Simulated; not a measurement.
# How Zn absorbs and reflects light, part 2 of 2

What colour and refractive index does Zn have at this level of theory? The cell comes from an older database entry, whose edges can differ from later determinations, mostly by under a per cent.

DFT, PBE, plane-wave PAW, default files, scalar-relativistic, independent-particle optical response without local fields.

So far. Step 2 (Ground state and bands): There are states at the Fermi level within the smearing, so the occupations stay smeared and the carriers get a Drude term. The cell is left with a pressure of -0.8 GPa, as it stands unrelaxed at this level.

The database entry behind the starting cell differs from later determinations by our own check (about 0.3 % long), so it need not match the best structure at ambient conditions.

## (3) Spectrum (continued)

The Im ε has structure finer than the step of the table below, so its rows give means over 1 eV, whole bins alone (the curve runs from 0.3 to 20 eV). Peaks (eV: height): E ∥ x or y 1.4: 105; E ∥ z 1.3: 99.3.

Table of Im ε by photon energy; means over each step:

| photon energy (eV) | E ∥ x or y | E ∥ z |
| --- | --- | --- |
| 1 | 45.3 | 51.4 |
| 2 | 51.6 | 32.9 |
| 3 | 7.60 | 5.79 |
| 4 | 2.30 | 2.04 |
| 5 | 0.983 | 0.786 |
| 6 | 0.528 | 0.499 |
| 7 | 0.503 | 0.456 |
| 8 | 0.884 | 0.737 |
| 9 | 1.04 | 0.925 |
| 10 | 1.02 | 0.939 |
| 11 | 0.873 | 0.863 |
| 12 | 0.689 | 0.671 |
| 13 | 0.620 | 0.587 |
| 14 | 0.627 | 0.601 |
| 15 | 0.600 | 0.589 |
| 16 | 0.609 | 0.604 |
| 17 | 0.686 | 0.672 |
| 18 | 0.646 | 0.633 |
| 19 | 0.480 | 0.475 |

Re ε against photon energy:

| photon energy (eV) | E ∥ x or y | E ∥ z |
| --- | --- | --- |
| 1 | 1.10 | -23.1 |
| 2 | -56.5 | -50.1 |
| 3 | -23.1 | -20.8 |
| 4 | -11.5 | -10.7 |
| 5 | -6.35 | -6.08 |
| 6 | -3.64 | -3.44 |
| 7 | -1.66 | -1.68 |
| 8 | -0.895 | -0.975 |
| 9 | -0.524 | -0.446 |
| 10 | -0.347 | -0.229 |
| 11 | -0.281 | -0.197 |
| 12 | -0.0585 | -0.0290 |
| 13 | 0.203 | 0.261 |
| 14 | 0.312 | 0.374 |
| 15 | 0.428 | 0.481 |
| 16 | 0.523 | 0.562 |
| 17 | 0.560 | 0.615 |
| 18 | 0.432 | 0.480 |
| 19 | 0.395 | 0.442 |
| 20 | 0.527 | 0.564 |

Table of reflectivity at normal incidence by photon energy; read off at these points:

| photon energy (eV) | E ∥ x or y (%) | E ∥ z (%) |
| --- | --- | --- |
| 0.50 | 97.1 | 97.7 |
| 1.00 | 41.2 | 79.6 |
| 1.50 | 77.1 | 82.6 |
| 2.00 | 85.5 | 87.7 |
| 2.50 | 88.4 | 89.7 |
| 3.00 | 89.4 | 90.3 |
| 3.50 | 90.0 | 90.5 |
| 4.00 | 90.3 | 90.2 |
| 4.50 | 90.5 | 91.3 |
| 4.65 | 90.5 | 91.5 |
| 5.00 | 90.4 | 91.8 |
| 5.25 | 90.0 | 91.9 |
| 5.50 | 90.0 | 91.1 |
| 6.00 | 88.7 | 88.6 |
| 6.50 | 88.1 | 87.5 |
| 7.00 | 76.5 | 80.3 |
| 7.50 | 57.2 | 58.9 |
| 8.00 | 44.9 | 52.5 |
| 8.50 | 36.3 | 36.4 |
| 9.00 | 31.2 | 30.0 |
| 9.50 | 29.3 | 27.8 |
| 10.00 | 26.5 | 23.8 |
| 10.50 | 26.2 | 22.7 |
| 11.00 | 26.0 | 23.4 |
| 11.50 | 23.3 | 21.0 |
| 12.00 | 20.1 | 19.2 |
| 12.50 | 15.9 | 14.6 |
| 13.00 | 11.6 | 9.98 |
| 13.50 | 9.72 | 8.47 |
| 14.00 | 8.89 | 7.46 |
| 14.50 | 7.49 | 6.42 |
| 15.00 | 6.44 | 5.52 |
| 15.50 | 5.63 | 4.96 |
| 16.00 | 5.06 | 4.54 |
| 16.50 | 4.73 | 4.33 |
| 17.00 | 5.29 | 4.55 |
| 17.50 | 6.27 | 5.61 |
| 18.00 | 6.68 | 5.84 |
| 18.50 | 6.70 | 5.90 |
| 19.00 | 6.40 | 5.42 |
| 19.50 | 4.76 | 4.00 |
| 20.00 | 3.41 | 2.97 |

Table of loss function −Im 1/ε at q → 0 by energy loss; read off at these points:

| energy loss (eV) | E ∥ x or y | E ∥ z |
| --- | --- | --- |
| 1.0 | 0.0936 | 0.0207 |
| 2.0 | 0.00870 | 0.00853 |
| 3.0 | 0.0117 | 0.0115 |
| 4.0 | 0.0160 | 0.0169 |
| 5.0 | 0.0230 | 0.0200 |
| 6.0 | 0.0397 | 0.0415 |
| 7.0 | 0.158 | 0.131 |
| 8.0 | 0.559 | 0.490 |
| 9.0 | 0.763 | 0.854 |
| 10.0 | 0.885 | 1.02 |
| 11.0 | 1.05 | 1.11 |
| 12.0 | 1.45 | 1.49 |
| 12.4 | 1.57 | 1.67 |
| 12.6 | 1.58 | 1.64 |
| 13.0 | 1.47 | 1.42 |
| 14.0 | 1.28 | 1.20 |
| 15.0 | 1.10 | 1.02 |
| 16.0 | 0.945 | 0.887 |
| 17.0 | 0.870 | 0.809 |
| 18.0 | 1.07 | 1.00 |
| 19.0 | 1.24 | 1.13 |
| 20.0 | 0.861 | 0.789 |

Values under 1 per cm are given as 1. Table of absorption coefficient by photon energy:

| photon energy (eV) | E ∥ x or y (1/cm) | E ∥ z (1/cm) |
| --- | --- | --- |
| 0.500 | 7.9e5 | 9.4e5 |
| 1.000 | 2.2e5 | 5.2e5 |
| 1.500 | 1.2e6 | 1.3e6 |
| 2.000 | 1.6e6 | 1.5e6 |
| 2.500 | 1.5e6 | 1.4e6 |
| 3.000 | 1.5e6 | 1.4e6 |
| 3.500 | 1.4e6 | 1.4e6 |
| 4.000 | 1.4e6 | 1.3e6 |
| 4.500 | 1.3e6 | 1.3e6 |
| 5.000 | 1.3e6 | 1.3e6 |
| 5.500 | 1.2e6 | 1.2e6 |
| 6.000 | 1.2e6 | 1.1e6 |
| 6.500 | 1.1e6 | 1.1e6 |
| 7.000 | 9.2e5 | 9.3e5 |
| 7.500 | 8.7e5 | 8.6e5 |
| 8.000 | 8.4e5 | 8.5e5 |
| 8.500 | 8.3e5 | 7.5e5 |
| 9.000 | 8.4e5 | 7.9e5 |
| 9.500 | 8.6e5 | 8.0e5 |
| 10.000 | 8.5e5 | 7.8e5 |
| 10.500 | 8.9e5 | 8.3e5 |
| 11.000 | 8.6e5 | 8.2e5 |
| 11.500 | 8.0e5 | 7.7e5 |
| 12.000 | 7.4e5 | 7.2e5 |
| 12.500 | 6.7e5 | 6.2e5 |
| 13.000 | 6.2e5 | 5.8e5 |
| 13.500 | 6.3e5 | 5.8e5 |
| 14.000 | 6.3e5 | 5.8e5 |
| 14.500 | 6.0e5 | 5.7e5 |
| 15.000 | 6.0e5 | 5.7e5 |
| 15.500 | 6.0e5 | 5.8e5 |
| 16.000 | 6.0e5 | 5.8e5 |
| 16.500 | 6.3e5 | 6.1e5 |
| 17.000 | 7.1e5 | 6.7e5 |
| 17.500 | 7.6e5 | 7.3e5 |
| 18.000 | 7.6e5 | 7.3e5 |
| 18.500 | 7.3e5 | 7.0e5 |
| 19.000 | 6.4e5 | 6.0e5 |
| 19.500 | 5.2e5 | 5.1e5 |
| 20.000 | 4.5e5 | 4.5e5 |

Optical constants at common wavelengths, from n + ik = √ε:

| wavelength (nm) | n xy | k xy | R (%) xy | 1/α xy | n z | k z | R (%) z | 1/α z |
| --- | --- | --- | --- | --- | --- | --- | --- | --- |
| 1064 | 7.46 | 3.215 | 63.5 | 26 nm | 6.48 | 5.554 | 70.1 | 15 nm |
| 800 | 6.15 | 7.728 | 77.8 | 8.2 nm | 3.99 | 8.358 | 83.1 | 7.6 nm |
| 633 | 3.27 | 8.192 | 84.7 | 6.1 nm | 2.11 | 7.474 | 87.1 | 6.7 nm |
| 450 | 0.90 | 5.395 | 89.0 | 6.6 nm | 0.71 | 5.068 | 90.0 | 7.1 nm |
| 365 | 0.50 | 4.174 | 89.9 | 7.0 nm | 0.43 | 3.989 | 90.4 | 7.3 nm |
| 248 | 0.19 | 2.528 | 90.4 | 7.8 nm | 0.15 | 2.471 | 91.8 | 8.0 nm |
| 193 | 0.12 | 1.678 | 88.4 | 9.2 nm | 0.12 | 1.649 | 87.6 | 9.3 nm |

A polished face would reflect 88 % of daylight and look near white (CIE x = 0.310, y = 0.328 under D65).

## (4) What came out

```
gap on the path                                              : 0 eV
main peak of the optical conductivity above 1 eV, first axis : 1.47 eV
Drude plasma energy, first axis                              : 8.49 eV
```

**Reading.** At this level (PBE, independent particles) Zn is a metal with a Drude plasma energy of 8.5 eV along x, 8.5 eV along y and 9.9 eV along z; it reflects 87 % at 550 nm for E ∥ x. Along x the bare Drude plasma energy is 8.5 eV; Re ε first rises through zero at 1.00 eV, far lower, because interband transitions screen the carriers. Im ε is 10 there, so the loss peak at that energy is weak. A polished face would reflect 88 % of daylight and look near white (CIE x = 0.310, y = 0.328 under D65). In the base run ε includes the program's bounded estimate of what the bands above those summed add. The carriers' damping of 0.1 eV is typed, not computed; at 0.8 eV the carriers give 97 % of Im ε along the first axis; the rest comes from the sum over bands, which at low energy also holds close bands and the noise of the mesh. The Fermi-Dirac width of 0.05 eV acts as an electron temperature of 580 K in the carriers' term.

Measured cost of this study's runs, whether or not they are used above (PBE, Zn, 2 atoms, cutoff 420 eV), all on 4 threads of Arm Neoverse V1, shared host:

| run | k-mesh | dense mesh | wall time |
| --- | --- | --- | --- |
| SCF and bands | 10×10×5 | – | 0.8 s |
| SCF and optical response | 13×13×6 | 15×15×7 | 68 s |

[Logs are printed without paths, hosts, clocks, repeated set-up lines and the standing remarks that a program may print on its own settings, such as how far it seeks lower states.]

[Hosts, paths, dates, database ids (printed as entryN), source tags and the programs' standing remarks are cut or masked in the printed files.]
